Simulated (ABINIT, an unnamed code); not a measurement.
# KTaO3 (Pm-3m): elastic constants by linear response, part 4 of 4

Wanted: the second derivatives of the energy of KTaO3 (Pm-3m) by strain, field and displacement.

ABINIT 10.8.3; DFT LDA, scalar-relativistic, plane waves, PseudoDojo norm-conserving pseudopotentials.

So far. Step 6 (Linear response at Γ): The acoustic modes at Γ come out as far as 1.9 cm⁻¹ from zero, where they should vanish, a small numerical error; the Born charges miss their sum rule by 0.023 e, which is fair. Step 7 (Zone-centre analysis): The rule moves no optical mode by more than 0.1 cm⁻¹.

## Step 9: Finite strains in the unnamed code

Finite strains of the cell give the same constants by another road.

This step: DFT LDA, scalar-relativistic, plane waves, PseudoDojo norm-conserving pseudopotentials (unnamed code).

input.yaml reads:

```yaml
crystal:
  lattice:
    - [3.9387513968, 0.0, 0.0]
    - [0.0, 3.9387513968, 0.0]
    - [0.0, 0.0, 3.9387513968]
  atoms:
    - { symbol: K, position: [0.5, 0.5, 0.5] }
    - { symbol: Ta, position: [0.0, 0.0, 0.0] }
    - { symbol: O, position: [0.5, 0.0, 0.0] }
    - { symbol: O, position: [0.0, 0.5, 0.0] }
    - { symbol: O, position: [0.0, 0.0, 0.5] }
kpoints:
  mp_grid: { grid: [6, 6, 6] }
hamiltonian:
  xc: lda
  pseudopotentials: { kind: nc, accuracy: standard }
scf:
  occupations: { method: fixed }
output:
  forces: true
  stress: true
  eigenvalues: true
basis:
  ecutwfc: 1197.301
elastic:
  mode: relaxed_ion
```

The run is started by

```bash
> dft run input.yaml --threads 16 --pin off --max-ram 32768MiB --backend cpu --events-out ev --progress --plain --runs-dir out
```

Output:

```text
Engine: dft, aarch64-unknown-linux-gnu
Pseudopotentials: kind: nc
Pseudopotential: K, nc, valence charge 9, recommended cutoff 979.609905 eV (normal), K.nc.paw (PseudoDojo's, or run here from an input of PseudoDojo's; its table is named by hamiltonian.pseudopotentials.accuracy)
Pseudopotential: Ta, nc, valence charge 13, recommended cutoff 789.130201 eV (normal), Ta.nc.paw (PseudoDojo's, or run here from an input of PseudoDojo's; its table is named by hamiltonian.pseudopotentials.accuracy)
Pseudopotential: O, nc, valence charge 6, recommended cutoff 1142.878222 eV (normal), O.nc.paw (PseudoDojo's, or run here from an input of PseudoDojo's; its table is named by hamiltonian.pseudopotentials.accuracy)
Functional definition: SPW92
  exchange = slater_x
  correlation = pw_c
Crystal: 5 atoms, lattice volume = 61.105 Å³
Basis set: ecut = 1197.301 eV, 5743 PW (Γ)
Bands: 25, of which v1, the nominal top of the filled ones, is band 20 counted from 1 (19 counted from 0)
Symmetry: 48 space group operations
Space group: Pm-3m (ITA 221), of the structure as read, at distance tolerance 3.9e-5 Å
k-points: 20 of 216
Non-local potential: K, projectors of the file, l = 0: 2, l = 1: 2, l = 2: 2
Non-local potential: Ta, projectors of the file, l = 0: 2, l = 1: 2, l = 2: 2, l = 3: 2
Non-local potential: O, projectors of the file, l = 0: 2, l = 1: 2, l = 2: 1
Initial density: superposition of atomic densities (chi_scale 0.1, normalization cell, long waves kept (reshape's long-wave potential 0.00 eV rms))
Initial wavefunctions: pseudopotential atomic-orbital guess
Functional: x = slater, c = lda
SCF iter   1: F=—  HF=-3943.470567 eV  |F-HF|=—  |Δ(HF+E_count)|=         —  Δρ=5.93e-2  dr2=2.01e0  ethr=3.10e-3  ⟨swp⟩=5.9  Hψ=2297  notcnv=0  defer=42
preconditioner: auto → Resta (q_TF=auto, 2.542 Å⁻¹)  ε∞=4.5  [insulator: Δε(μ)=2.744 eV  Ē_g=14.007 eV  n_scr=18 (ndim 8)  ℏωp=26.0 eV  f_vac=0.000  ε∞_Penn≈4.5]
SCF iter   2: F=—  HF=-3942.851804 eV  |F-HF|=—  |Δ(HF+E_count)|=   6.19e-1  Δρ=3.16e-2  dr2=5.09e-1  ethr=3.10e-3  ⟨swp⟩=2.9  Hψ=978  notcnv=0  defer=48
SCF iter   3: F=—  HF=-3942.668210 eV  |F-HF|=—  |Δ(HF+E_count)|=   1.84e-1  Δρ=1.49e-2  dr2=1.18e-1  ethr=1.27e-3  ⟨swp⟩=2.8  Hψ=887  notcnv=0  defer=53
SCF iter   4: F=—  HF=-3942.640066 eV  |F-HF|=—  |Δ(HF+E_count)|=   2.81e-2  Δρ=3.94e-3  dr2=6.40e-3  ethr=2.94e-4  ⟨swp⟩=3.0  Hψ=884  notcnv=0  defer=54
SCF iter   5: F=—  HF=-3942.638499 eV  |F-HF|=—  |Δ(HF+E_count)|=   1.57e-3  Δρ=7.41e-4  dr2=2.30e-4  ethr=1.60e-5  ⟨swp⟩=2.6  Hψ=991  notcnv=0  defer=54
SCF iter   6: F=—  HF=-3942.638459 eV  |F-HF|=—  |Δ(HF+E_count)|=   3.97e-5  Δρ=1.58e-4  dr2=1.07e-5  ethr=5.74e-7  ⟨swp⟩=2.0  Hψ=821  notcnv=0  defer=53
SCF iter   7: F=—  HF=-3942.638448 eV  |F-HF|=—  |Δ(HF+E_count)|=   1.05e-5  Δρ=3.19e-5  dr2=2.96e-7  ethr=2.67e-8  ⟨swp⟩=3.0  Hψ=957  notcnv=0  defer=51
SCF iter   8: F=—  HF=-3942.638397 eV  |F-HF|=—  |Δ(HF+E_count)|=   5.15e-5  Δρ=2.31e-6  dr2=1.75e-9  ethr=7.40e-10  ⟨swp⟩=2.0  Hψ=852  notcnv=0  defer=48
SCF iter   9: F=—  HF=-3942.638397 eV  |F-HF|=—  |Δ(HF+E_count)|=   1.44e-9  Δρ=4.35e-7  dr2=1.34e-10  ethr=4.37e-12  ⟨swp⟩=3.2  Hψ=974  notcnv=0  defer=48
SCF iter  10: F=—  HF=-3942.638397 eV  |F-HF|=—  |Δ(HF+E_count)|=  4.64e-11  Δρ=6.68e-8  dr2=9.67e-13  ethr=3.36e-13 (applied; sched 1.00e-12)  ⟨swp⟩=2.0  Hψ=833  notcnv=0  defer=48
[...]
SCF 1 converged in 11 iterations: F = -3942.638397 eV  dr2 = 2.09e-14
Crystal: 5 atoms, lattice volume = 60.860 Å³
Basis set: ecut = 1197.301 eV, 5735 PW (Γ)
Symmetry: 16 space group operations
k-points: 40 of 216
Initial density: handed on by an earlier stage of this run
Initial wavefunctions: those handed on with the density
[...]
preconditioner: auto → Resta (q_TF=auto, 2.544 Å⁻¹)  ε∞=4.4  [insulator: Δε(μ)=2.169 eV  Ē_g=14.652 eV  n_scr=18 (ndim 8)  ℏωp=26.9 eV  f_vac=0.007  ε∞_Penn≈4.4]
[...]
SCF 2 converged in 10 iterations: F = -3942.636862 eV  dr2 = 2.83e-14
Crystal: 5 atoms, lattice volume = 61.349 Å³
[...]
preconditioner: auto → Resta (q_TF=auto, 2.541 Å⁻¹)  ε∞=4.4  [insulator: Δε(μ)=2.154 eV  Ē_g=14.584 eV  n_scr=18 (ndim 8)  ℏωp=26.8 eV  f_vac=0.007  ε∞_Penn≈4.4]
[...]
SCF 3 converged in 8 iterations: F = -3942.636910 eV  dr2 = 8.08e-15
Crystal: 5 atoms, lattice volume = 61.227 Å³
[...]
preconditioner: auto → Resta (q_TF=auto, 2.541 Å⁻¹)  ε∞=4.4  [insulator: Δε(μ)=2.159 eV  Ē_g=14.602 eV  n_scr=18 (ndim 8)  ℏωp=26.8 eV  f_vac=0.007  ε∞_Penn≈4.4]
[...]
SCF 4 converged in 3 iterations: F = -3942.638024 eV  dr2 = 7.60e-14
Crystal: 5 atoms, lattice volume = 60.983 Å³
[...]
preconditioner: auto → Resta (q_TF=auto, 2.543 Å⁻¹)  ε∞=4.4  [insulator: Δε(μ)=2.166 eV  Ē_g=14.633 eV  n_scr=18 (ndim 8)  ℏωp=26.9 eV  f_vac=0.007  ε∞_Penn≈4.4]
[...]
SCF 5 converged in 3 iterations: F = -3942.638016 eV  dr2 = 8.44e-14
Symmetry: 8 space group operations
k-points: 52 of 216
[...]
preconditioner: auto → Resta (q_TF=auto, 2.542 Å⁻¹)  ε∞=4.4  [insulator: Δε(μ)=2.157 eV  Ē_g=14.619 eV  n_scr=18 (ndim 8)  ℏωp=26.9 eV  f_vac=0.007  ε∞_Penn≈4.4]
[...]
SCF 6 converged in 9 iterations: F = -3942.638082 eV  dr2 = 2.45e-14
[...]
preconditioner: auto → Resta (q_TF=auto, 2.542 Å⁻¹)  ε∞=4.4  [insulator: Δε(μ)=2.158 eV  Ē_g=14.617 eV  n_scr=18 (ndim 8)  ℏωp=26.9 eV  f_vac=0.007  ε∞_Penn≈4.4]
[...]
SCF iter   4: F=—  HF=-3942.638082 eV  |F-HF|=—  |Δ(HF+E_count)|=  6.68e-11  Δρ=3.38e-7  dr2=6.66e-11  ethr=9.05e-13 (applied; sched 1.00e-12)  ⟨swp⟩=2.1  Hψ=1913  notcnv=0  defer=58
SCF iter   5: F=—  HF=-3942.638082 eV  |F-HF|=—  |Δ(HF+E_count)|=  1.32e-11  Δρ=1.20e-7  dr2=8.57e-12  ethr=1.66e-13 (applied; sched 1.00e-12)  ⟨swp⟩=2.7  Hψ=2064  notcnv=0  defer=58
SCF iter   6: F=—  HF=-3942.638082 eV  |F-HF|=—  |Δ(HF+E_count)|=  4.09e-12  Δρ=2.16e-8  dr2=1.94e-13  ethr=2.14e-14 (applied; sched 1.00e-12)  ⟨swp⟩=2.1  Hψ=1945  notcnv=0  defer=58
SCF iter   7: F=-3942.638082 eV  HF=-3942.638082 eV  |F-HF|=1.36e-12  |Δ(HF+E_count)|=  4.55e-13  Δρ=5.83e-9  dr2=1.13e-14  ethr=1.00e-12  ⟨swp⟩=5.0  Hψ=5374  notcnv=0
SCF 7 converged in 7 iterations: F = -3942.638082 eV  dr2 = 1.13e-14
SCF iter   1: F=—  HF=-3942.638319 eV  |F-HF|=—  |Δ(HF+E_count)|=         —  Δρ=1.87e-7  dr2=7.40e-13  ethr=1.00e-12  ⟨swp⟩=6.1  Hψ=7080  notcnv=0  defer=85
preconditioner: auto → Resta (q_TF=auto, 2.542 Å⁻¹)  ε∞=4.4  [insulator: Δε(μ)=2.161 eV  Ē_g=14.619 eV  n_scr=18 (ndim 8)  ℏωp=26.9 eV  f_vac=0.007  ε∞_Penn≈4.4]
SCF iter   2: F=—  HF=-3942.638319 eV  |F-HF|=—  |Δ(HF+E_count)|=  1.36e-12  Δρ=9.51e-8  dr2=2.02e-13  ethr=1.85e-15 (applied; sched 1.00e-12)  ⟨swp⟩=3.2  Hψ=3643  notcnv=0  defer=85
SCF iter   3: F=-3942.638319 eV  HF=-3942.638319 eV  |F-HF|=1.36e-12  |Δ(HF+E_count)|=  1.82e-12  Δρ=1.22e-8  dr2=5.83e-14  ethr=1.00e-12  ⟨swp⟩=5.0  Hψ=5365  notcnv=0
SCF 8 converged in 3 iterations: F = -3942.638319 eV  dr2 = 5.83e-14
SCF iter   1: F=—  HF=-3942.638319 eV  |F-HF|=—  |Δ(HF+E_count)|=         —  Δρ=1.86e-7  dr2=7.35e-13  ethr=1.00e-12  ⟨swp⟩=6.6  Hψ=7614  notcnv=0  defer=125
preconditioner: auto → Resta (q_TF=auto, 2.542 Å⁻¹)  ε∞=4.4  [insulator: Δε(μ)=2.161 eV  Ē_g=14.617 eV  n_scr=18 (ndim 8)  ℏωp=26.9 eV  f_vac=0.007  ε∞_Penn≈4.4]
SCF iter   2: F=—  HF=-3942.638319 eV  |F-HF|=—  |Δ(HF+E_count)|=  2.27e-12  Δρ=9.54e-8  dr2=2.01e-13  ethr=1.84e-15 (applied; sched 1.00e-12)  ⟨swp⟩=3.2  Hψ=3584  notcnv=0  defer=125
SCF iter   3: F=-3942.638319 eV  HF=-3942.638319 eV  |F-HF|=4.55e-13  |Δ(HF+E_count)|=  1.82e-12  Δρ=1.15e-8  dr2=5.11e-14  ethr=1.00e-12  ⟨swp⟩=5.0  Hψ=5337  notcnv=0
SCF 9 converged in 3 iterations: F = -3942.638319 eV  dr2 = 5.11e-14
SCF converged after 11 iterations
Free energy (F): -3942.638397 eV
Harris-Foulkes:  -3942.638397 eV  (|F-HF|=0.00e0)
Internal energy: -3942.638397 eV  (E = F + TS)
E sigma→0 (E₀):  -3942.638397 eV
Fermi energy:    8.895895 eV
--- Per-component energies (eV) ---
  E_band       = -243.709438
  E_kinetic    = 1652.978603
  E_local      = -2604.931996  (includes V_loc(G=0)·N_el)
  E_nonlocal   = 19.443838
  E_hartree    = 755.192917
  E_xc         = -908.492589
  E_vxc        = -821.585722  (∫ρ·V_xc dr)
  E_ewald      = -2856.829169
  E_smearing   = -0.000000  (= −TS)
  E_closure    = -0.000000  (closes the sum)
  Σ components = -3942.638397   (vs F -3942.638397, Δ=0.00e0)
--- Forces (eV/Å), atoms counted from 1 ---
  atom   1  K      0.00000000     0.00000000    -0.00000000
  atom   2  Ta    -0.00000000    -0.00000000    -0.00000000
  atom   3  O      0.00000000    -0.00000000    -0.00000000
  atom   4  O      0.00000000     0.00000000     0.00000000
  atom   5  O      0.00000000     0.00000000     0.00000000
  max |Σ_I F_I| component: 1.33e-28 eV/Å
--- Stress (GPa, compression-positive) ---
        0.001682       0.000000       0.000000
        0.000000       0.001682       0.000000
        0.000000       0.000000       0.001682
  P = ⅓ Tr σ = 0.0017 GPa (0.017 kbar)
--- Band table (eV; the first three rows and the last of 20) ---
  k-point 0: bands = [... 16 lower, 7.7683, 8.2728, 8.2728, 8.2728, 11.0613, 11.0613, 11.0613, 15.6114, ... 1 higher]
  k-point 1: bands = [... 16 lower, 7.5605, 7.6289, 8.1540, 8.1540, 11.1053, 11.9133, 11.9133, 16.0883, ... 1 higher]
  k-point 2: bands = [... 16 lower, 6.8783, 7.3698, 8.0652, 8.0652, 11.1967, 13.3829, 13.3829, 16.1949, ... 1 higher]
  k-point 19: bands = [... 16 lower, 4.8684, 8.8959, 8.8959, 8.8959, 15.6823, 15.6823, 15.6823, 17.7632, ... 1 higher]
--- Elastic constants: 2 strain directions × 4 members + reference (group order 48) ---
  dense FFT box of the reference and of every strained cell: 45×45×45
  strains applied: 11, 23; error gains: componentwise 1.00 (the most a stress slope's error grows in a printed constant), spectral 1.73 (1 for all six strains in a standard setting)
  C = ∂σ_k/∂η_j (tension-positive GPa; Voigt order 11 22 33 23 13 12):
       495.336     83.018     83.018     -0.000     -0.000     -0.000
        83.018    495.336     83.018     -0.000     -0.000     -0.000
        83.018     83.018    495.336     -0.000     -0.000     -0.000
        -0.000      0.000     -0.000    103.680      0.000      0.000
         0.000     -0.000     -0.000      0.000    103.680      0.000
        -0.000     -0.000     -0.000      0.000      0.000    103.680
  reference stress σ⁰ (GPa):     -0.002     -0.002     -0.002     -0.000     -0.000     -0.000
  C* (energy form; C + prestress term) asymmetry max|C*_kj − C*_jk| = 4.263e-14 GPa — a small one proves nothing (zero by symmetry where the batch's group is 432, −43m or m−3m); a large one is finite-difference/SCF noise where every solve meets its electron count
  moduli (Voigt/Reuss/Hill, GPa): K = 220.46/220.46/220.46   G = 144.67/129.41/137.04   E = 340.56   ν = 0.243
  mechanically stable: yes (min eigenvalue of sym C = 103.68 GPa)
  strain η (Voigt 11):  stress-route row diagonal C_11 = 495.34 GPa, energy-path curvature d²(F+E_count+ΔE)/dδ²/Ω₀ = 495.33 GPa
    cells at ±δ against ±2δ: C11 495.37 and 495.46 GPa, apart by 0.02 % of the column's largest entry
         δ    σ_11 (GPa)             F (eV)   n_scf  n_hpsi   n_pw
    -4.000e-3      -2.0258       -3942.6368622      10   22744   5808   relax 0 steps, max|allowed force component| 1.43e-28 eV/Å
    -2.000e-3      -1.0029       -3942.6380160       3   13600   5832   relax 0 steps, max|allowed force component| 7.10e-30 eV/Å
     2.000e-3       0.9785       -3942.6380242       3   13323   5832   relax 0 steps, max|allowed force component| 1.99e-29 eV/Å
     4.000e-3       1.9379       -3942.6369102       8   18717   5832   relax 0 steps, max|allowed force component| 2.56e-29 eV/Å
  strain η (Voigt 23):  stress-route row diagonal C_44 = 103.68 GPa, energy-path curvature d²(F+E_count+ΔE)/dδ²/Ω₀ = 103.67 GPa
    cells at ±δ against ±2δ: C44 103.68 and 103.68 GPa, apart by 0.00 % of the column's largest entry
         δ    σ_23 (GPa)             F (eV)   n_scf  n_hpsi   n_pw
    -4.000e-3      -0.4147       -3942.6380819       9   27334   5832   relax 0 steps, max|allowed force component| 8.58e-29 eV/Å
    -2.000e-3      -0.2074       -3942.6383187       3   17649   5832   relax 0 steps, max|allowed force component| 2.52e-29 eV/Å
     2.000e-3       0.2074       -3942.6383187       3   17204   5832   relax 0 steps, max|allowed force component| 2.10e-29 eV/Å
     4.000e-3       0.4147       -3942.6380819       7   22820   5832   relax 0 steps, max|allowed force component| 8.08e-29 eV/Å
```

The job ended after 8.8 s (16 threads of Arm Neoverse V2, shared host; peak memory 1.1 GiB).

This step gave:

- pressure: 0.001682 GPa
- gap on the k-mesh: 2.165 eV

The Voigt bulk modulus by finite strains is 220.5 GPa.

## Step 10: Side by side

The two runs side by side. Further quantities:

```csv
quantity,ABINIT,unnamed code
C11 (GPa),495.2,495.3
C12 (GPa),83.02,83.02
C13 (GPa),83.02,83.02
C22 (GPa),495.2,495.3
C23 (GPa),83.02,83.02
C33 (GPa),495.2,495.3
C44 (GPa),103.7,103.7
C55 (GPa),103.7,103.7
C66 (GPa),103.7,103.7
```

## Step 11: Summary of results

```yaml
space_group_after_relaxation: Pm-3m
volume_per_atom: 12.2 Å³
highest_optical_zone_centre_mode_no_lo_to_term: 555.7 cm⁻¹
lowest_optical_zone_centre_mode: 107.2 cm⁻¹
highest_mode_moved_by_the_lo_to_term: 818.1 cm⁻¹
mean_high_frequency_dielectric_constant: 5.34
largest_born_charge_in_size_third_of_the_trace: 8.63 e
mean_static_dielectric_constant: 147.8
c11_c33_c44_c12_relaxed_ions: 495.2, 495.2, 103.7, 83.02 GPa
imaginary_optical_modes_at_the_zone_centre_no_q_mesh_in_this_session: none
```

KTaO3 (Pm-3m) has a bulk modulus of 220.4 GPa (Voigt mean, relaxed ions). With an inversion centre the piezoelectric tensor vanishes by symmetry. At the LDA level the optical modes of KTaO3 (Pm-3m) at the zone centre (no LO-TO term) run from 107 to 556 cm⁻¹. Along the directions run, the highest mode that the macroscopic field moves lies at 818 cm⁻¹. Lattice motion raises the mean dielectric constant from 5.336 to 147.8. Clamped and relaxed constants agree within 0.5 GPa. Strain response and finite strains agree within 0.0 % of the largest constant. These are harmonic frequencies at zero temperature: anharmonic shifts and linewidths and thermal expansion are left out. Spin-orbit coupling is left out, which can matter for the heavy elements here.

[Host names and launcher messages were left out of these logs when they were recorded.]

[Logs are printed without paths, hosts, clocks, repeated set-up lines and the standing remarks that a program may print on its own settings, such as how far it seeks lower states.]

[Hosts, paths, dates, database ids (printed as entryN), source tags and the programs' standing remarks are cut or masked in the printed files.]
